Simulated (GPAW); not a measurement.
# KClO3 (R3m): the Cl K absorption edge, part 2 of 3

How does the Cl K edge of KClO3 (R3m) move when the bonds are compressed or stretched?

GPAW 26.7.0; X-ray absorption from dipole matrix elements to empty bands, plane-wave PAW LDA.

So far. Step 2 (Ground state of the crystal): The mesh shows a gap of 5.04 eV, so the hole is first treated in a charged cell, without the excited electron.

**4. Spectrum with FCH, Cl atom 2**

The holes are 5.8 Å apart. In GPAW the data set carries the hole's charge, so charge=0 means a charged cell and charge=-1 a neutral one. The excited electron is left out and a uniform background balances the charge. After the field has converged, empty bands are computed with the density fixed and the dipole matrix elements are summed.

The absorber has 3 O at 1.51 Å (pyramidal, site symmetry 3m).

xas.py

```python
import numpy as np
from ase import Atoms
from ase.parallel import parprint, paropen
from gpaw import GPAW, PW, FermiDirac, Mixer, MixerDif, setup_paths
from gpaw.test import gen
setup_paths.insert(0, '.')
gen('Cl', name='fch1s', xcname='LDA', corehole=(1, 0, 1), write_xml=True)
from gpaw.mpi import world
world.barrier()

atoms = Atoms('K2Cl2O6',
    cell=[[-5.8240164, 0, 0],
     [2.9120082, -5.04374615, 0],
     [2.9120082, -1.68124872, 6.0698068]],
    scaled_positions=[[0.4907315, 0.5092685, 0.4721945],
     [0.9907315, 0.0092685, 0.9721945],
     [0.244568, 0.755432, 0.733704],
     [0.744568, 0.255432, 0.233704],
     [0.4144305, 0.0016785, 0.8271825],
     [0.9144305, 0.5016785, 0.3271825],
     [0.4144305, 0.5855695, 0.8271825],
     [0.9144305, 0.0855695, 0.3271825],
     [0.9983215, 0.5855695, 0.8271825],
     [0.4983215, 0.0855695, 0.3271825]],
    pbc=True)
atoms.calc = calc = GPAW(legacy_gpaw=True, mode=PW(500), xc='LDA', setups={2: 'fch1s'},
    kpts={'size': (4, 4, 4), 'gamma': True}, occupations=FermiDirac(0.02),
    charge=0, mixer=Mixer(0.1, 5, 50), maxiter=150,
    convergence={'density': 0.0001}, txt='scf.txt')
energy = atoms.get_potential_energy() + calc.get_reference_energy()
ef = calc.get_fermi_level()
out = dict(energy=energy, fermi=ef, forces=atoms.get_forces().tolist())
parprint(f'all-electron energy {energy:.4f} eV, Fermi level {ef:.4f} eV')
ev = np.array([[calc.get_eigenvalues(k, s) for k in range(len(calc.get_ibz_k_points()))] for s in range(calc.get_number_of_spins())])
out['homo'], out['lumo'], out['counts'] = ev[ev < ef].max(), ev[ev > ef].min(), sorted(set((ev < ef).sum((0, 2)).tolist()))
out['filled'] = (ev[:, 0] < ef).sum(1).tolist()

from ase.units import Ha
from gpaw.xas import dipole_matrix_elements
nb = int(calc.get_number_of_electrons() / 2) + 109
top, nb = nb, nb + 8 + nb // 12
nscf = calc.fixed_density(kpts={'size': (5, 5, 5), 'gamma': True}, nbands=nb,
    convergence={'bands': top, 'eigenstates': 1e-5}, maxiter=60, txt='nscf.txt')
cell = atoms.cell.array
ops = [cell.T @ U.T @ np.linalg.inv(cell.T) for U in nscf.wfs.kd.symmetry.op_scc]
filled = [34]  # bands filled in the ground state, by spin
E = np.arange(-6, 34, 0.1)
fwhm = np.interp(E, [4, 25], [0.9, 3.5])
Y, X, zero, highest = 0, 0, 1e9, 1e9
for spin in range(nscf.get_number_of_spins()):
    wfs = nscf.wfs
    A = dipole_matrix_elements(wfs.setups[2])
    eps = np.zeros((wfs.kd.nibzkpts, nb))
    d = np.zeros((3, A.shape[1], wfs.kd.nibzkpts, nb), complex)
    for kpt in wfs.kpt_u:
        if kpt.s == spin and 2 in kpt.P_ani:
            eps[kpt.k] = kpt.eps_n * Ha
            d[:, :, kpt.k] = (kpt.weight * wfs.nspins / 2) ** 0.5 * np.inner(A, kpt.P_ani[2])
    world.sum(eps)
    world.sum(d)
    T = np.einsum('amkn,bmkn->abkn', d, d.conj()).real
    T = sum(np.einsum('ai,ijkn,bj->abkn', R, T, R) for R in ops) / len(ops)
    empty = np.ones_like(eps, bool) & (np.arange(nb) >= filled[spin])
    zero, highest = min(zero, eps[empty].min()), min(highest, eps[:, top - 1].min())
    lines = [(eps, T, empty)] if spin == 0 else lines + [(eps, T, empty)]
for eps, T, empty in lines:
    f = np.einsum('aakn->akn', T).reshape(3, -1)
    x = eps.ravel() - zero
    w = np.interp(x, E, fwhm) / 2.35482
    g = np.exp(-0.5 * ((E[:, None] - x) / w) ** 2) / (w * (2 * np.pi) ** 0.5)
    Y = Y + (f * empty.ravel()) @ g.T
    X = X + (f * ~empty.ravel()) @ g.T
out.update(E=E.round(2).tolist(), xas=Y.tolist(), xes=X.tolist(), zero=zero, valid=highest - zero, nk=len(eps), nb=nb)
for i in range(0, len(E), 10):
    parprint(f'{E[i]:7.2f}', *(f'{v:10.3e}' for v in Y[:, i]))
import json
with paropen('out.json', 'w') as f:
    json.dump(out, f)
```

Started as:

```sh
OMP_NUM_THREADS=1 mpirun -n 2 gpaw python xas.py
```

Numbers of over 12 decimals in the logs are rounded to 6 here.

The program printed:

```text
Input parameters:
  convergence: {density: 0.0001}
  kpts: {gamma: True,
         size: (4, 4, 4)}
  maxiter: 150
  mixer: {backend: pulay,
          beta: 0.1,
          method: separate,
          nmaxold: 5,
          weight: 50}
  mode: {ecut: 500.0,
         name: pw}
  occupations: {fixmagmom: False,
                name: fermi-dirac,
                width: 0.02}
  setups: {2: fch1s}

Initialize ...

[... PAW data sets ...]

Reference energy: -67050.978676  # eV

Spin-paired calculation

[... convergence settings ...]
Symmetries present (total): 2
  [... symmetry matrices ...]

64 k-points: 4 x 4 x 4 Monkhorst-Pack grid + [1/8,1/8,1/8]
24 k-points in the irreducible part of the Brillouin zone
       k-points in crystal coordinates                weights
   0:     0.00000000    0.00000000    0.00000000          1/64
   1:     0.00000000    0.00000000    0.25000000          2/64
   2:     0.00000000    0.00000000    0.50000000          1/64
   3:     0.00000000    0.25000000   -0.25000000          2/64
   4:     0.00000000    0.25000000    0.00000000          2/64
   5:     0.00000000    0.25000000    0.25000000          2/64
   6:     0.00000000    0.25000000    0.50000000          2/64
   7:     0.00000000    0.50000000    0.00000000          1/64
   8:     0.00000000    0.50000000    0.25000000          2/64
   9:     0.00000000    0.50000000    0.50000000          1/64
          ...
  23:     0.50000000    0.50000000    0.50000000          2/64

Wave functions: Plane wave expansion
  Cutoff energy: 500.000 eV
  Number of coefficients (min, max): 4508, 4553
  Pulay-stress correction: 0.000000 eV/Ang^3 (de/decut=0.000000)
  Using FFTW library
  Wavefunction extrapolation:
    Improved wavefunction reuse through dual PAW basis

Occupation numbers: Fermi-Dirac:
  width: 0.0200  # eV

Eigensolver
   Davidson(niter=2)

Densities:
  Coarse grid: 36*36*36 grid
  Fine grid: 72*72*72 grid
  Total Charge: 1.000000

Density mixing:
  Method: separate
  Backend: pulay
  Linear mixing parameter: 0.1
  old densities: 5
  Width of damping distribution: 1.1
  Damping of long wavelength oscillations: 50

[... Hamiltonian set-up ...]
Number of atoms: 10
Number of atomic orbitals: 42
Number of bands in calculation: 42
Number of valence electrons: 68
Bands to converge: occupied

... initialized

Initializing position-dependent things.

Density initialized from atomic densities
Creating initial wave functions:
  42 bands from LCAO basis set

            K
                   O

             O        O
          O     O       Cl
            Cl    K
           O

Atomic positions and initial magnetic moments

Positions:
   0 K     -0.000000   -3.362497    2.866129    ( 0.0000,  0.0000,  0.0000)
   1 K     -2.912008   -1.681249    5.901033    ( 0.0000,  0.0000,  0.0000)
   2 Cl     2.912008   -5.043746    4.453442    ( 0.0000,  0.0000,  0.0000)
   3 Cl    -2.912008   -1.681249    1.418538    ( 0.0000,  0.0000,  0.0000)
   4 O      0.000000   -1.399165    5.020838    ( 0.0000,  0.0000,  0.0000)
   5 O     -2.912008   -3.080414    1.985935    ( 0.0000,  0.0000,  0.0000)
   6 O      1.700295   -4.344163    5.020838    ( 0.0000,  0.0000,  0.0000)
   7 O     -4.123721   -0.981666    1.985935    ( 0.0000,  0.0000,  0.0000)
   8 O     -1.700295   -4.344163    5.020838    ( 0.0000,  0.0000,  0.0000)
   9 O     -1.700295   -0.981666    1.985935    ( 0.0000,  0.0000,  0.0000)

Unit cell:
           periodic     x           y           z      points  spacing
  1. axis:    yes   -5.824016    0.000000    0.000000    36     0.1350
  2. axis:    yes    2.912008   -5.043746    0.000000    36     0.1350
  3. axis:    yes    2.912008   -1.681249    6.069807    36     0.1686

  Lengths:   5.824016   5.824016   6.938944
  Angles:   65.186776 114.813224 120.000000

Effective grid spacing dv^(1/3) = 0.1563

iter:   1   -61.516153
iter:   2   -57.617059   -0.79  -0.95
iter:   3   -54.136236   -0.78  -1.07
iter:   4   -53.961123   -1.61  -1.40
iter:   5   -53.887794   -1.95  -1.61
iter:   6   -53.862974   -2.73  -2.09
iter:   7   -53.846540   -3.14  -2.28
iter:   8   -53.846789c  -3.70  -2.63
iter:   9   -53.845335c  -4.20  -2.82
iter:  10   -53.845232c  -5.56  -3.09
iter:  11   -53.845140c  -5.16  -3.19
iter:  12   -53.845160c  -5.38  -3.45
iter:  13   -53.845144c  -5.54  -3.52
iter:  14   -53.845148c  -6.35  -3.76
iter:  15   -53.845129c  -6.11  -3.84
iter:  16   -53.845128c  -7.31  -4.22c
iter:  17   -53.845128c  -7.69c -4.48c

Converged after 17 iterations.

Dipole moment: (-12.739785, 7.355329, 7.052186) |e|*Ang

Energy contributions relative to reference atoms: (reference = -67050.978676)

Kinetic:        -11.941294
Potential:      +13.966376
External:        +0.000000
XC:             -54.472538
Entropy (-ST):   -0.000000
Local:           -1.397672
SIC:             +0.000000
--------------------------
Free energy:    -53.845128
Extrapolated:   -53.845128

Showing only first 2 kpts
 Kpt  Band  Eigenvalues  Occupancy
  0    32      0.66101    2.00000
  0    33      0.86562    2.00000
  0    34      3.03884    0.00000
  0    35      3.03885    0.00000

  1    32      0.62481    2.00000
  1    33      0.86373    2.00000
  1    34      3.08924    0.00000
[...]
Fermi level: 1.38070

Gap: 2.153 eV
Transition (v -> c):
  (s=0, k=0, n=33, [0.00, 0.00, 0.00]) -> (s=0, k=9, n=34, [0.00, 0.50, 0.50])
Direct/indirect transitions are different
Direct gap: 2.173 eV
Transition at: (s=0, k=0, n=33, [0.00, 0.00, 0.00])

Forces in eV/Ang:
  0 K     0.00000    0.00003   -0.33141
  1 K     0.00000    0.00003    0.46952
  2 Cl    0.00000    0.00000    0.35042
  3 Cl    0.00000   -0.00001    0.93040
  4 O     0.00000   -0.39435   -0.23918
  5 O     0.00000    0.08881   -0.23046
  6 O    -0.34151    0.19715   -0.23914
  7 O     0.07689   -0.04441   -0.23042
  8 O     0.34151    0.19715   -0.23914
  9 O    -0.07689   -0.04441   -0.23042
Scalar-relativistic atomic LDA calculation for Cl (Chlorine, Z=17)
Core hole in 1s state (1s occupation: 1.0)
450 radial gridpoints.
|------------------------------------------------|
|------------------------------------------------|
[... the atom generator's iteration count ...]

Energy contributions:
-------------------------
Kinetic:     +356.732518
XC:           -22.239746
Potential:   -690.338691
-------------------------
Total:       -355.845919

state      eigenvalue         ekin         rmax
-----------------------------------------------
1s^1.0 :  -107.726002   141.772241        0.059
2s^2.0 :   -10.972790    23.767707        0.349
2p^6.0 :    -8.968435    23.615349        0.282
3s^2.0 :    -1.303438     4.240034        1.185
3p^5.0 :    -0.820961     3.450540        1.257
-----------------------------------------------
(units: Bohr and Hartree)

Generating PAW setup
Kinetic energy of the core from tauc = 331.998599
Cutoffs:
rc(s)=1.500
rc(p)=1.500
rc(d)=1.500
rc(vbar)=1.350
rc(comp)=1.500
rc(nct)=1.500

Kinetic energy of the core states: 330.999752
Charge: 1.0
Core electrons: 9.0
Valence electrons: 7.0
Pseudo-core charge: 0.090694
Shape function alpha=4.444
Pseudo-electron charge 7.494753
state    eigenvalue         norm
--------------------------------
3s(2) :    -1.303438     1.198160
*s    :    -0.303438
3p(5) :    -0.820961     1.001548
*p    :     0.179039
*d    :     0.000000
--------------------------------

Diagonalizing with gridspacing h=0.050

state   all-electron     PAW
-------------------------------
3s:      -1.303438    -1.304343
3p:      -0.820961    -0.822054
*d:                   -0.151956
*f:                   -0.015229
-------------------------------
<dir> UserWarning: Initial realspace grid (32,32,36) inconsistent with symmetries.
  warnings.warn(
<dir> UserWarning: Using symmetrized grid: (36,36,36).

  warnings.warn('Using symmetrized grid: ({},{},{}).\n'.format(*N_c))
<dir> UserWarning: Initial realspace grid (32,32,36) inconsistent with symmetries.
  warnings.warn(
<dir> UserWarning: Using symmetrized grid: (36,36,36).

  warnings.warn('Using symmetrized grid: ({},{},{}).\n'.format(*N_c))
all-electron energy -67104.8238 eV, Fermi level 1.3807 eV
[...]
31.00  9.932e-07  9.931e-07  1.781e-06
  32.00  9.954e-07  9.953e-07  1.971e-06
  33.00  1.085e-06  1.085e-06  2.164e-06
```

It took 13 min on 2 MPI ranks of Arm Neoverse N1, shared host; peak memory 0.65 GiB.

The Cl K spectrum, Cl atom 2, full core hole (charged cell) (energy from the lowest empty level; intensity scaled to a mean of 1 over the first 20 eV; polarised curves are means over the symmetry-equivalent atoms):

```csv
E (eV),isotropic,ε ⊥ c,ε ∥ c
-2.0,0.00,0.00,0.00
-1.5,0.00,0.00,0.00
-1.0,0.17,0.26,0.01
-0.5,3.07,4.52,0.18
0.0,10.76,15.26,1.77
0.5,9.04,10.15,6.84
1.0,3.53,1.47,7.65
1.5,0.71,0.08,1.97
2.0,0.04,0.00,0.10
2.5,0.00,0.00,0.01
3.0,0.05,0.02,0.10
3.5,0.20,0.14,0.34
4.0,0.29,0.30,0.26
4.5,0.20,0.22,0.16
5.0,0.15,0.15,0.14
5.5,0.17,0.18,0.15
6.0,0.27,0.29,0.24
6.5,0.40,0.45,0.32
7.0,0.48,0.57,0.32
7.5,0.50,0.61,0.29
8.0,0.41,0.51,0.21
8.5,0.30,0.37,0.16
9.0,0.29,0.35,0.18
9.5,0.39,0.46,0.23
10.0,0.52,0.63,0.30
10.5,0.71,0.88,0.39
11.0,1.01,1.25,0.55
11.5,1.36,1.62,0.84
12.0,1.56,1.77,1.16
12.5,1.54,1.64,1.34
13.0,1.38,1.43,1.30
13.5,1.19,1.25,1.09
14.0,1.01,1.09,0.85
14.5,0.84,0.93,0.66
15.0,0.71,0.80,0.53
15.5,0.63,0.72,0.45
16.0,0.59,0.69,0.39
16.5,0.59,0.71,0.36
17.0,0.61,0.75,0.35
17.5,0.64,0.79,0.34
18.0,0.66,0.81,0.35
18.5,0.65,0.78,0.38
19.0,0.62,0.72,0.42
19.5,0.56,0.62,0.46
20.0,0.50,0.51,0.49
20.5,0.45,0.41,0.52
21.0,0.41,0.35,0.53
21.5,0.38,0.30,0.53
22.0,0.36,0.28,0.53
22.5,0.36,0.27,0.54
23.0,0.36,0.26,0.55
23.5,0.36,0.26,0.56
24.0,0.37,0.26,0.57
24.5,0.37,0.27,0.58
25.0,0.38,0.28,0.59
25.5,0.39,0.29,0.61
26.0,0.41,0.30,0.62
26.5,0.42,0.32,0.63
27.0,0.44,0.34,0.63
27.5,0.45,0.35,0.63
28.0,0.45,0.36,0.63
28.5,0.45,0.37,0.62
29.0,0.45,0.38,0.61
29.5,0.45,0.38,0.61
30.0,0.45,0.37,0.62
30.5,0.45,0.37,0.63
31.0,0.46,0.36,0.65
31.5,0.47,0.36,0.68
32.0,0.48,0.36,0.72
```

Main maxima below 24 eV (height): 0.2 eV (11.63) and 12.2 eV (1.58). A K edge sees empty p states on the absorber.

The hole costs E(hole) − E(ground) = 2829.85 eV, and the lowest empty level of the hole cell on the spectrum's mesh lies at 3.04 eV, which puts the zero at 2832.88 eV. One term is added: -17.80 eV, since the hole is spin-paired here and a spin-polarised one costs that much less in the free atom (computed apart). The photon energy is then 2815.08 eV. The functional and the charged cell's background leave an error in such absolute values: in the free atom LDA prices this hole 9.7 eV below PBE (computed apart), and PBE is itself good to a few eV.

**5. Reference energy of the supercell**

The cell changes for the next run, so it gets a reference energy of its own.

The cell differs from the one that the last finished run ended in (a 5.824 → 5.644 Å, b 5.824 → 5.644 Å, c 6.939 → 6.724 Å).

scf.py

```python
import numpy as np
from ase import Atoms
from ase.parallel import parprint, paropen
from gpaw import GPAW, PW, FermiDirac, Mixer, MixerDif, setup_paths
from gpaw.test import gen
setup_paths.insert(0, '.')
gen('Cl', name='nch1s', xcname='LDA', corehole=(1, 0, 0), write_xml=True)
from gpaw.mpi import world
world.barrier()

atoms = Atoms('K2Cl2O6',
    cell=[[-5.64377537, 0, 0],
     [2.82188769, -4.88765284, 0],
     [2.82188769, -1.62921761, 5.88195908]],
    scaled_positions=[[0.4907315, 0.5092685, 0.4721945],
     [0.9907315, 0.0092685, 0.9721945],
     [0.244568, 0.755432, 0.733704],
     [0.744568, 0.255432, 0.233704],
     [0.4144305, 0.0016785, 0.8271825],
     [0.9144305, 0.5016785, 0.3271825],
     [0.4144305, 0.5855695, 0.8271825],
     [0.9144305, 0.0855695, 0.3271825],
     [0.9983215, 0.5855695, 0.8271825],
     [0.4983215, 0.0855695, 0.3271825]],
    pbc=True)
atoms.calc = calc = GPAW(legacy_gpaw=True, mode=PW(500), xc='LDA', setups={2: 'nch1s'},
    kpts={'size': (4, 4, 4), 'gamma': True}, occupations=FermiDirac(0.02),
    charge=0, mixer=Mixer(0.1, 5, 50), maxiter=150,
    convergence={'density': 0.0001}, txt='scf.txt')
energy = atoms.get_potential_energy() + calc.get_reference_energy()
ef = calc.get_fermi_level()
out = dict(energy=energy, fermi=ef, forces=atoms.get_forces().tolist())
parprint(f'all-electron energy {energy:.4f} eV, Fermi level {ef:.4f} eV')
ev = np.array([[calc.get_eigenvalues(k, s) for k in range(len(calc.get_ibz_k_points()))] for s in range(calc.get_number_of_spins())])
out['homo'], out['lumo'], out['counts'] = ev[ev < ef].max(), ev[ev > ef].min(), sorted(set((ev < ef).sum((0, 2)).tolist()))
out['filled'] = (ev[:, 0] < ef).sum(1).tolist()
import json
with paropen('out.json', 'w') as f:
    json.dump(out, f)
```

Started as:

```sh
OMP_NUM_THREADS=1 mpirun -n 2 gpaw python scf.py
```

The program printed:

```text
Input parameters:
  convergence: {density: 0.0001}
  kpts: {gamma: True,
         size: (4, 4, 4)}
  maxiter: 150
  mixer: {backend: pulay,
          beta: 0.1,
          method: separate,
          nmaxold: 5,
          weight: 50}
  mode: {ecut: 500.0,
         name: pw}
  occupations: {fixmagmom: False,
                name: fermi-dirac,
                width: 0.02}
  setups: {2: nch1s}

Initialize ...

[...]
--------------------------------
3s(2) :    -0.760282     1.143215
*s    :     0.239718
3p(5) :    -0.319739     1.008389
*p    :     0.680261
*d    :     0.000000
--------------------------------

Diagonalizing with gridspacing h=0.050

state   all-electron     PAW
-------------------------------
3s:      -0.760282    -0.760987
3p:      -0.319739    -0.320416
*d:                    0.046341
*f:                    0.076040
-------------------------------
all-electron energy -69934.6762 eV, Fermi level 3.9018 eV
[key lines of the parts left out:]
Converged after 18 iterations.
Dipole moment: (-13.616739, 7.861628, 5.863092) |e|*Ang
Free energy:    -47.628530
Fermi level: 3.90177
```

The job ended after 2.6 min (2 MPI ranks; peak memory 0.31 GiB; 5.2 min of CPU time).

Reference energy: -69934.676 eV with the cores included.

**6. Spectrum with FCH, Cl atom 2**

Shorter bonds are expected to push antibonding states and scattering resonances up, and longer ones down; the cell is scaled to test that.

Changed against the first core-hole run: volume scale from 1 to 0.91.

Changes to xas.py since step 4:

```diff
@@ -11,5 +11,5 @@
 atoms = Atoms('K2Cl2O6',
-    cell=[[-5.8240164, 0, 0],
-     [2.9120082, -5.04374615, 0],
-     [2.9120082, -1.68124872, 6.0698068]],
+    cell=[[-5.64377537, 0, 0],
+     [2.82188769, -4.88765284, 0],
+     [2.82188769, -1.62921761, 5.88195908]],
     scaled_positions=[[0.4907315, 0.5092685, 0.4721945],
@@ -39,3 +39,3 @@
 from gpaw.xas import dipole_matrix_elements
-nb = int(calc.get_number_of_electrons() / 2) + 109
+nb = int(calc.get_number_of_electrons() / 2) + 99
 top, nb = nb, nb + 8 + nb // 12
```

Started as:

```sh
OMP_NUM_THREADS=1 mpirun -n 2 gpaw python xas.py
```

The program printed:

```text
Input parameters:
  convergence: {density: 0.0001}
  kpts: {gamma: True,
         size: (4, 4, 4)}
  maxiter: 150
  mixer: {backend: pulay,
          beta: 0.1,
          method: separate,
          nmaxold: 5,
          weight: 50}
  mode: {ecut: 500.0,
         name: pw}
  occupations: {fixmagmom: False,
                name: fermi-dirac,
                width: 0.02}
  setups: {2: fch1s}

Initialize ...

[...]
*p    :     0.179039
*d    :     0.000000
--------------------------------

Diagonalizing with gridspacing h=0.050

state   all-electron     PAW
-------------------------------
3s:      -1.303438    -1.304343
3p:      -0.820961    -0.822054
*d:                   -0.151956
*f:                   -0.015229
-------------------------------
all-electron energy -67105.4691 eV, Fermi level 2.4207 eV
[...]
32.00  9.739e-07  9.739e-07  1.670e-06
  33.00  9.592e-07  9.592e-07  1.804e-06
[key lines of the parts left out:]
Converged after 17 iterations.
Dipole moment: (-12.844426, 7.415733, 6.785013) |e|*Ang
Free energy:    -54.490422
Fermi level: 2.42068
```

Elapsed: 14 min, on 2 MPI ranks; peak memory 0.77 GiB; 29 min of CPU time.

```csv
E (eV),first run,this run
-2.0,0.00,0.00
-1.0,0.17,0.13
0.0,10.76,9.25
1.0,3.53,3.35
2.0,0.04,0.49
3.0,0.05,0.05
4.0,0.29,0.34
5.0,0.15,0.19
6.0,0.27,0.34
7.0,0.48,0.46
8.0,0.41,0.33
9.0,0.29,0.29
10.0,0.52,0.50
11.0,1.01,0.94
12.0,1.56,1.49
13.0,1.38,1.36
14.0,1.01,1.07
15.0,0.71,0.81
16.0,0.59,0.65
17.0,0.61,0.61
18.0,0.66,0.65
19.0,0.62,0.68
20.0,0.50,0.63
21.0,0.41,0.51
22.0,0.36,0.41
23.0,0.36,0.37
24.0,0.37,0.36
25.0,0.38,0.36
26.0,0.41,0.37
27.0,0.44,0.40
28.0,0.45,0.42
29.0,0.45,0.43
30.0,0.45,0.42
31.0,0.46,0.41
```

The scaled spectrum changes by 18 % r.m.s. The highest intensity below 16 eV goes from 0.2 eV (11.63) to 0.2 eV (10.08).

The photon energy of the zero moves by +0.64 eV.

(Part 2 of 3 ends here.)

[Banner, clock and machine lines of the logs are left out without a mark of their own.]

[Logs are printed without paths, hosts, clocks, repeated set-up lines and the standing remarks that a program may print on its own settings, such as how far it seeks lower states.]

[Hosts, paths, dates, database ids (printed as entryN), source tags and the programs' standing remarks are cut or masked in the printed files.]

[Lists of maxima count a maximum above −3 eV only where it reaches 4 % of the highest in the window and stands out from its surroundings by 2 % of it (1.5 % where it reaches 55 %); shoulders and weaker maxima are passed over, and of the rest the first, up to two pre-edge ones and the few strongest are named.]
